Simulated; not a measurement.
# MgH2 (Pbcn): V_H, q = 0

Aim: the structure, spin and electronic states of V_H in MgH2 (Pbcn) with charge 0. The model is a cell of 96 host atoms with 1 H taken out.

Method: plane-wave PAW DFT, PBEsol; relaxation and single points of a defect supercell.

### Step 1. The starting structure

The cell holds 95 atoms: 32 Mg and 63 H. Cell: a = 8.952 Å, b = 10.787 Å, c = 9.789 Å, α = 90.0°, β = 90.0°, γ = 90.0°. It derives from MgH2 (space group Pbcn). Nearest the centre at fractional (0.635, 0.447, 0.539): Mg62 at 1.90 Å, Mg49 at 1.94 Å, Mg86 at 1.99 Å, H80 at 2.48 Å, H65 at 2.65 Å, H95 at 2.70 Å, H83 at 2.70 Å, H93 at 2.70 Å.

Known beforehand: the electronic dielectric constant, (4.23, 4.33, 4.34), and the static one, (11.82, 11.40, 11.83), from a response run on this crystal (DFPT, PBEsol) at that run's own cell.

The cell's shortest repeat is 9.0 Å.

The run is spin-polarised, with the moment locked to 1 μB.

### Step 2. Geometry, PBEsol

Each atom starts 0.05 Å or so off its site in a random direction. Forces are taken at one point at (¼, ¼, ¼). The electron count is odd, so at least one spin is unpaired; this run locks the moment at 1 μB.

Input file q0_M1.relax/input.yaml:

```yaml
crystal:
  lattice:
    - [8.95206302, 0.0, 0.0]
    - [0.0, 10.78733776, 0.0]
    - [0.0, 0.0, 9.78929049]
  atoms:
    - { symbol: Mg, position: [0.25, 0.41523406, 0.375] }
    - { symbol: Mg, position: [0.0, 0.33476594, 0.125] }
[... 1 atom line left out ...]
    - { symbol: Mg, position: [0.0, 0.16523406, 0.375] }
    - { symbol: H, position: [0.36499793, 0.4469636, 0.21055013] }
[... 1 atom line left out ...]
    - { symbol: H, position: [0.38500207, 0.3030364, 0.46055013] }
[... 3 atom lines left out ...]
    - { symbol: H, position: [0.38500207, 0.1969636, 0.21055013] }
[... 2 atom lines left out ...]
    - { symbol: Mg, position: [0.0, 0.33476594, 0.625] }
[... 2 atom lines left out ...]
    - { symbol: H, position: [0.36499793, 0.4469636, 0.71055013] }
[... 2 atom lines left out ...]
    - { symbol: H, position: [0.13500207, 0.4469636, 0.53944987] }
[... 2 atom lines left out ...]
    - { symbol: H, position: [0.38500207, 0.1969636, 0.71055013] }
[... 4 atom lines left out ...]
    - { symbol: Mg, position: [0.0, 0.66523406, 0.375] }
[... 2 atom lines left out ...]
    - { symbol: H, position: [0.38500207, 0.8030364, 0.46055013] }
[... 1 atom line left out ...]
    - { symbol: H, position: [0.36499793, 0.5530364, 0.46055013] }
[... 1 atom line left out ...]
    - { symbol: H, position: [0.38500207, 0.6969636, 0.21055013] }
[... 3 atom lines left out ...]
    - { symbol: Mg, position: [0.25, 0.58476594, 0.625] }
[... 7 atom lines left out ...]
    - { symbol: H, position: [0.38500207, 0.6969636, 0.71055013] }
[... 1 atom line left out ...]
    - { symbol: Mg, position: [0.75, 0.41523406, 0.375] }
    - { symbol: Mg, position: [0.5, 0.33476594, 0.125] }
[... 1 atom line left out ...]
    - { symbol: Mg, position: [0.5, 0.16523406, 0.375] }
    - { symbol: H, position: [0.86499793, 0.4469636, 0.21055013] }
    - { symbol: H, position: [0.61499793, 0.3030364, 0.28944987] }
    - { symbol: H, position: [0.88500207, 0.3030364, 0.46055013] }
[... 3 atom lines left out ...]
    - { symbol: H, position: [0.88500207, 0.1969636, 0.21055013] }
[... 1 atom line left out ...]
    - { symbol: Mg, position: [0.75, 0.41523406, 0.875] }
    - { symbol: Mg, position: [0.5, 0.33476594, 0.625] }
    - { symbol: Mg, position: [0.75, 0.08476594, 0.625] }
    - { symbol: Mg, position: [0.5, 0.16523406, 0.875] }
    - { symbol: H, position: [0.86499793, 0.4469636, 0.71055013] }
    - { symbol: H, position: [0.61499793, 0.3030364, 0.78944987] }
[... 2 atom lines left out ...]
    - { symbol: H, position: [0.61499793, 0.1969636, 0.53944987] }
    - { symbol: H, position: [0.88500207, 0.1969636, 0.71055013] }
[... 3 atom lines left out ...]
    - { symbol: Mg, position: [0.75, 0.58476594, 0.125] }
    - { symbol: Mg, position: [0.5, 0.66523406, 0.375] }
[... 1 atom line left out ...]
    - { symbol: H, position: [0.61499793, 0.8030364, 0.28944987] }
    - { symbol: H, position: [0.88500207, 0.8030364, 0.46055013] }
[... 1 atom line left out ...]
    - { symbol: H, position: [0.86499793, 0.5530364, 0.46055013] }
[... 1 atom line left out ...]
    - { symbol: H, position: [0.88500207, 0.6969636, 0.21055013] }
    - { symbol: H, position: [0.63500207, 0.5530364, 0.28944987] }
[... 1 atom line left out ...]
    - { symbol: Mg, position: [0.5, 0.83476594, 0.625] }
    - { symbol: Mg, position: [0.75, 0.58476594, 0.625] }
    - { symbol: Mg, position: [0.5, 0.66523406, 0.875] }
[... 1 atom line left out ...]
    - { symbol: H, position: [0.61499793, 0.8030364, 0.78944987] }
[... 2 atom lines left out ...]
    - { symbol: H, position: [0.86499793, 0.5530364, 0.96055013] }
    - { symbol: H, position: [0.61499793, 0.6969636, 0.53944987] }
    - { symbol: H, position: [0.88500207, 0.6969636, 0.71055013] }
    - { symbol: H, position: [0.63500207, 0.5530364, 0.78944987] }
  host:
    repeats: [2, 2, 2]
    atoms:
      - { symbol: Mg, position: [0.5, 0.83046813, 0.75] }
      - { symbol: Mg, position: [0.0, 0.66953187, 0.25] }
      # ... 10 more atoms of the perfect host
basis:
  ecutwfc: 420
  xc_grid: 2
hamiltonian:
  xc: pbesol
kpoints:
  mp_grid: { grid: [1, 1, 1], shift: [0.25, 0.25, 0.25] }
magnetization:
  spin_polarized: true
  initial_magnetization: 1
  spin_locking: { lock_magnetization: hard }
scf:
  occupations: { method: fixed }
  max_iter: 80
output:
  forces: true
  charged_corrections:
    epsilon: [4.23, 4.33, 4.34]
    static_epsilon: [11.82, 11.4, 11.83]
    defect_position: [0.635002, 0.446964, 0.53945]
relax:
  f_tol: 0.02
  max_steps: 80
  random_displacement: { amplitude: 0.05, seed: 7941 }
checkpoint:
  write: "../q0_M1.relax.run"
  compress: false
  write_wavefunctions: true
  write_every: 100000
```

Run with:

```console
$ dft run input.yaml --threads 4 --pin off --max-ram 7536MiB --backend cpu --events-out ev --progress --plain --runs-dir out
```

Numbers of over 12 decimals in the logs are rounded to 6 here.

Log:

```text
[... repeated set-up lines and file paths are left out, and long positions are rounded to six places ...]
Engine: dft, aarch64-unknown-linux-gnu
Pseudopotentials: kind: paw
Pseudopotential: Mg, paw, valence charge 10, recommended cutoff 420 eV (normal), Mg.paw
Pseudopotential: H, paw, valence charge 1, recommended cutoff 420 eV (normal), H.paw
Functional definition: PBEsol
  exchange = pbesol_x
  correlation = pbesol_c
Crystal: 95 atoms, lattice volume = 945.341 Å³
Basis set: ecut = 420 eV, 18469 PW (Γ), exchange–correlation on 120×150×144 points (8 copies of the dense FFT grid, shifted against one another)
Bands: 287, of which v1, the nominal top of the filled ones, is band 192 counted from 1 (191 counted from 0)
Symmetry: 1 space group operations
k-points: 1
Non-local potential: Mg, projectors of the file, l = 0: 3, l = 1: 2, l = 2: 1
Non-local potential: H, projectors of the file, l = 0: 2, l = 1: 1
PAW form: soft (Blöchl's): semilocal exchange-correlation on the pseudo side does not see the compensation charge
PAW frozen core: Mg, regenerated for the run's functional, and the local potential with it (the file was generated under x = pbe(κ = 0.804, μ = 0.219515), c = pbe(β = 0.066725))
PAW one-centre angular grid: Mg, 110 points (default); XC on 64 Gauss nodes
PAW one-centre angular grid: H, 110 points (default); XC on 64 Gauss nodes
Initial density: superposition of atomic densities (chi_scale 0.1, normalization cell, long waves kept (reshape's long-wave potential 0.02 eV rms))
Starting moments: Σ|m| = 1 μB on 95 of 95 sites
Initial wavefunctions: pseudopotential atomic-orbital guess
Functional: x = pbesol(κ = 0.804, μ = 0.123457), c = pbesol(β = 0.046)
SCF iter   1: F=—  HF=-62206.934563 eV  |F-HF|=—  |Δ(HF+E_count)|=         —  Δρ=3.96e-2 (↑3.95e-2 ↓3.96e-2)  dr2=5.32e1  dr2_m=4.46e-2  M=1.000 μB ∫|m|=1.019 μB  β_m=0.30  ethr=3.10e-3  ⟨swp⟩=5.0  Hψ=1576  notcnv=0  defer=182
preconditioner: auto → Resta (q_TF=auto, 2.347 Å⁻¹)  ε∞=2.4  [insulator: Δε(μ)=0.984 eV  Ē_g=11.303 eV  n_scr=208 (ndim 8)  ℏωp=13.6 eV  f_vac=0.000  ε∞_Penn≈2.4]
spin=Collinear: Resta preconditioning applied to the charge; magnetization (m = ρ↑ − ρ↓) channel mixes plain (no charge-response kernel on spin).
SCF iter   2: F=—  HF=-62196.329230 eV  |F-HF|=—  |Δ(HF+E_count)|=    1.06e1  Δρ=2.66e-2 (↑2.64e-2 ↓2.66e-2)  dr2=2.51e1  dr2_m=2.64e-2  M=1.000 μB ∫|m|=1.015 μB  β_m=0.62  ethr=3.10e-3  ⟨swp⟩=2.0  Hψ=603  notcnv=0  defer=179
SCF iter   3: F=—  HF=-62187.243088 eV  |F-HF|=—  |Δ(HF+E_count)|=    9.09e0  Δρ=2.62e-3 (↑2.62e-3 ↓2.54e-3)  dr2=1.20e-1  dr2_m=5.88e-4  M=1.000 μB ∫|m|=1.031 μB  β_m=0.69  ethr=3.10e-3  ⟨swp⟩=3.0  Hψ=543  notcnv=0  defer=181
SCF iter   4: F=—  HF=-62187.297275 eV  |F-HF|=—  |Δ(HF+E_count)|=   5.42e-2  Δρ=8.82e-4 (↑8.82e-4 ↓8.60e-4)  dr2=1.25e-2  dr2_m=5.73e-5  M=1.000 μB ∫|m|=1.034 μB  β_m=0.79  ethr=3.12e-5  ⟨swp⟩=3.5  Hψ=915  notcnv=0  defer=187
SCF iter   5: F=—  HF=-62187.306400 eV  |F-HF|=—  |Δ(HF+E_count)|=   9.12e-3  Δρ=6.76e-5 (↑6.38e-5 ↓6.76e-5)  dr2=1.37e-4  dr2_m=3.73e-7  M=1.000 μB ∫|m|=1.036 μB  β_m=0.89  ethr=3.26e-6  ⟨swp⟩=2.5  Hψ=530  notcnv=0  defer=187
SCF iter   6: F=—  HF=-62187.306394 eV  |F-HF|=—  |Δ(HF+E_count)|=   5.97e-6  Δρ=1.57e-5 (↑1.53e-5 ↓1.57e-5)  dr2=1.01e-5  dr2_m=9.55e-8  M=1.000 μB ∫|m|=1.036 μB  β_m=0.94  ethr=3.57e-8  ⟨swp⟩=2.0  Hψ=526  notcnv=0  defer=186
SCF iter   7: F=-62187.306402 eV  HF=-62187.306403 eV  |F-HF|=2.33e-7  |Δ(HF+E_count)|=   8.89e-6  Δρ=3.37e-6 (↑3.26e-6 ↓3.37e-6)  dr2=9.00e-7  dr2_m=2.46e-9  M=1.000 μB ∫|m|=1.036 μB  ethr=2.61e-9  ⟨swp⟩=3.5  Hψ=1094  notcnv=0
SCF 1 converged in 7 iterations: F = -62187.306402 eV  dr2 = 9.00e-7
  greatest PAW one-centre occupation: 1.000 electrons in one spin orbital (limit 2), on the Mg atom at site 48 (counted from 0), in its partial waves of l = 0
relax step   1: F+E_penalty+E_count = -62187.30640241 eV  Δ(F+E_penalty+E_count) = +0.000e0 eV  max|allowed force component| = 4.659e-1 eV/Å  Δτ_max = 0.0000 Å  (7 SCF iters, dr2 threshold 1.00e-5 eV, accepted)
[... the SCF cycles and remarks between the steps are left out from here to the last step ...]
relax step   2: F+E_penalty+E_count = -62187.62926488 eV  Δ(F+E_penalty+E_count) = -3.229e-1 eV  max|allowed force component| = 3.304e-1 eV/Å  Δτ_max = 0.1387 Å  (5 SCF iters, dr2 threshold 1.36e-5 eV, accepted)
relax step   3: F+E_penalty+E_count = -62187.86532979 eV  Δ(F+E_penalty+E_count) = -2.361e-1 eV  max|allowed force component| = 1.754e-2 eV/Å  Δτ_max = 0.0760 Å  (5 SCF iters, dr2 threshold 6.82e-6 eV, accepted)
iter 1 solved again at ethr=2.70e-10 eV; its pass at ethr=3.10e-3 eV (dr2=1.03e-6 eV) is discarded
SCF iter   1: F=—  HF=-62187.865330 eV  |F-HF|=—  |Δ(HF+E_count)|=         —  Δρ=4.78e-6 (↑4.53e-6 ↓4.78e-6)  dr2=1.03e-6  dr2_m=2.47e-9  M=1.000 μB ∫|m|=1.035 μB  β_m=0.30  ethr=2.70e-10  ⟨swp⟩=1.0  Hψ=1366  notcnv=0  defer=178
SCF iter   2: F=—  HF=-62187.865330 eV  |F-HF|=—  |Δ(HF+E_count)|=   1.02e-7  Δρ=3.59e-6 (↑3.39e-6 ↓3.59e-6)  dr2=5.93e-7  dr2_m=1.58e-9  M=1.000 μB ∫|m|=1.035 μB  β_m=0.65  ethr=2.70e-10  ⟨swp⟩=1.5  Hψ=397  notcnv=0  defer=178
SCF iter   3: F=-62187.865330 eV  HF=-62187.865330 eV  |F-HF|=6.41e-9  |Δ(HF+E_count)|=   2.35e-7  Δρ=5.77e-7 (↑5.66e-7 ↓5.77e-7)  dr2=1.61e-8  dr2_m=7.27e-11  M=1.000 μB ∫|m|=1.035 μB  ethr=2.61e-11  ⟨swp⟩=2.0  Hψ=1700  notcnv=0
SCF 4 converged in 3 iterations: F = -62187.865330 eV  dr2 = 1.61e-8
relax step   4: F+E_penalty+E_count = -62187.86533001 eV  Δ(F+E_penalty+E_count) = -2.197e-7 eV  max|allowed force component| = 1.769e-2 eV/Å  Δτ_max = 0.0000 Å  (3 SCF iters, accepted)
NSCF: frozen V_eff on 1 k-points
the band table was solved once a step of the walk had ended and its energy, with any forces and stress, was formed, with the checks that follow a solve (2623 applications of the Hamiltonian). They found nothing against the state; [...]
SCF converged after 3 iterations
Magnetization: 1.0000 μB (192.0000 up, 191.0000 down)
Absolute magnetization: 1.0347 μB (∫|ρ↑−ρ↓|, with the PAW one-centre terms)
Spin contamination: 0.0022 ħ² per cell (⟨S²⟩ above its minimum at these occupations)
Per-site moments (μB) at R_I (Å): [(0.000761567, 0.784866), (0.000268437, 0.785380), (0.000293618, 0.785080), [... 92 left out ...]
Free energy (F): -62187.865330 eV
Harris-Foulkes:  -62187.865330 eV  (|F-HF|=6.41e-9)
Internal energy: -62187.865330 eV  (E = F + TS)
E sigma→0 (E₀):  -62187.865330 eV
Fermi energy:    4.314925 (↑ 4.314925, ↓ 2.063994) eV
--- Per-component energies (eV) ---
  E_band       = -11873.459007
  E_kinetic    = 3296.844481
  E_local      = -54540.103430  (includes V_loc(G=0)·N_el)
  E_nonlocal   = 3153.697297
  E_hartree    = 19515.450871
  E_xc         = -1486.659998
  E_vxc        = -1932.270108  (∫ρ·V_xc dr)
  E_paw        = -9022.590069  (= ΣΔE_a)
  E_vpaw       = -882.449479  (= ΣTr[D̂ρ^β])
  E_aug_tail   = -0.078162  (compensation charges beyond the density's cutoff)
  E_ewald      = -23106.309914
  E_core_change = 1.883593  (= ΣΔE_core)
  E_smearing   = -0.000000  (= −TS)
  E_closure    = -0.000000  (closes the sum)
  Σ components = -62187.865330   (vs F -62187.865330, Δ=0.00e0)
--- Forces (eV/Å), atoms counted from 1 ---
  atom   1  Mg    -0.00638533     0.00287206    -0.00131923
  atom   2  Mg     0.00259155    -0.00499838     0.00185044
  [... 30 atoms left out ...]
  atom  33  H      0.01192212    -0.00131530     0.00765200
  [... 15 atoms left out ...]
  atom  49  Mg     0.00187202    -0.00651341    -0.01053347
  [... 12 atoms left out ...]
  atom  62  Mg    -0.00275234     0.01349973    -0.00164324
  [... 2 atoms left out ...]
  atom  65  H     -0.00234760    -0.00786143    -0.00561414
  [... 3 atoms left out ...]
  atom  69  H      0.00139589     0.00054237    -0.00254534
  [... 10 atoms left out ...]
  atom  80  H     -0.00142362     0.00607180     0.00569646
  [... 2 atoms left out ...]
  atom  83  H     -0.00751158    -0.00041906     0.01512004
  [... 2 atoms left out ...]
  atom  86  Mg    -0.00138353    -0.00567407     0.00297149
  [... 6 atoms left out ...]
  atom  93  H     -0.00140305     0.00132781     0.00121886
  [... 1 atom left out ...]
  atom  95  H     -0.01101058     0.00419959    -0.01460202
  max |Σ_I F_I| component: 3.63e-5 eV/Å
--- Band table (eV) ---
  k-point 0 ↑: bands = ["-71.2075", "-71.1876", "-71.1809", "-71.1268", [... 279 left out ...] "13.1033", "13.1474", "13.2056", "13.3832"]
  k-point 0 ↓: bands = ["-71.1828", "-71.1757", "-71.1624", "-71.1239", [... 279 left out ...] "13.1443", "13.1975", "13.2596", "13.4118"]
--- Relaxed structure (4 steps of the walk, 4 accepted, 0 SCFs on fresh bases) ---
  F+E_penalty+E_count = -62187.86533001 eV   max|allowed force component| = 1.769e-2 eV/Å
  atoms:
    - { symbol: Mg, position: [0.249284, 0.414614, 0.375867] }
    - { symbol: Mg, position: [-0.000933, 0.334977, 0.125880] }
    [... 30 atoms left out ...]
    - { symbol: H, position: [0.362976, 0.552915, 0.461110] }
    [... 15 atoms left out ...]
    - { symbol: Mg, position: [0.748844, 0.414152, 0.375032] }
    [... 12 atoms left out ...]
    - { symbol: Mg, position: [0.501582, 0.337154, 0.625491] }
    [... 2 atoms left out ...]
    - { symbol: H, position: [0.863982, 0.448267, 0.711436] }
    [... 3 atoms left out ...]
    - { symbol: H, position: [0.616082, 0.198800, 0.539787] }
    [... 10 atoms left out ...]
    - { symbol: H, position: [0.859713, 0.552349, 0.462169] }
    [... 2 atoms left out ...]
    - { symbol: H, position: [0.633875, 0.552046, 0.290050] }
    [... 2 atoms left out ...]
    - { symbol: Mg, position: [0.750669, 0.588326, 0.628057] }
    [... 6 atoms left out ...]
    - { symbol: H, position: [0.613179, 0.696573, 0.540996] }
    [... 1 atom left out ...]
    - { symbol: H, position: [0.633694, 0.553152, 0.790066] }
```

Run time: 77 s. Hardware: 4 threads of Arm Neoverse V1, shared host; peak memory 2.9 GiB; 5 min of CPU time.

The steps of the relaxation:

| step | energy less that of the first step (eV) | largest force component (eV/Å) |
| --- | --- | --- |
| 1 | 0.0000 | 0.4659 |
| 2 | -0.3229 | 0.3304 |
| 3 | -0.5589 | 0.0175 |
| 4 | -0.5589 | 0.0177 |

The atoms that moved most (Å, from the sites as typed, ahead of the random displacement, the mean shift of all atoms taken out):

| atom | dx | dy | dz | length |
| --- | --- | --- | --- | --- |
| Mg86 | 0.013 | 0.038 | 0.021 | 0.045 |
| H80 | -0.040 | -0.008 | 0.007 | 0.042 |
| Mg62 | 0.021 | 0.025 | -0.004 | 0.033 |
| H69 | 0.017 | 0.019 | -0.006 | 0.026 |
| H23 | 0.016 | 0.012 | -0.012 | 0.023 |
| H94 | 0.014 | 0.013 | 0.008 | 0.021 |
| H54 | 0.001 | -0.011 | -0.012 | 0.016 |
| Mg49 | -0.003 | -0.013 | -0.009 | 0.016 |

The largest force component ends at 0.0177 eV/Å, within the tolerance of 0.02 eV/Å. The energy fell by 0.56 eV, counted from the randomly displaced start.

The atoms nearest to the centre after the run:

| atom | distance (Å) |
| --- | --- |
| Mg62 | 1.881 |
| Mg49 | 1.938 |
| Mg86 | 2.037 |
| H80 | 2.431 |
| H65 | 2.653 |
| H69 | 2.682 |
| H83 | 2.692 |
| H93 | 2.700 |
| H95 | 2.708 |

[end of part 1 of 2]

[Logs are printed without paths, hosts, clocks, repeated set-up lines and the standing remarks that a program may print on its own settings, such as how far it seeks lower states.]

[Hosts, paths, dates, database ids (printed as entryN), source tags and the programs' standing remarks are cut or masked in the printed files.]

[A defect's name tells the site on which it was built; relaxed atoms can leave that site.]

[For some hosts the program warned that the k-mesh of the response run may be too coarse for force constants and the static dielectric constant; such warnings are not shown here.]
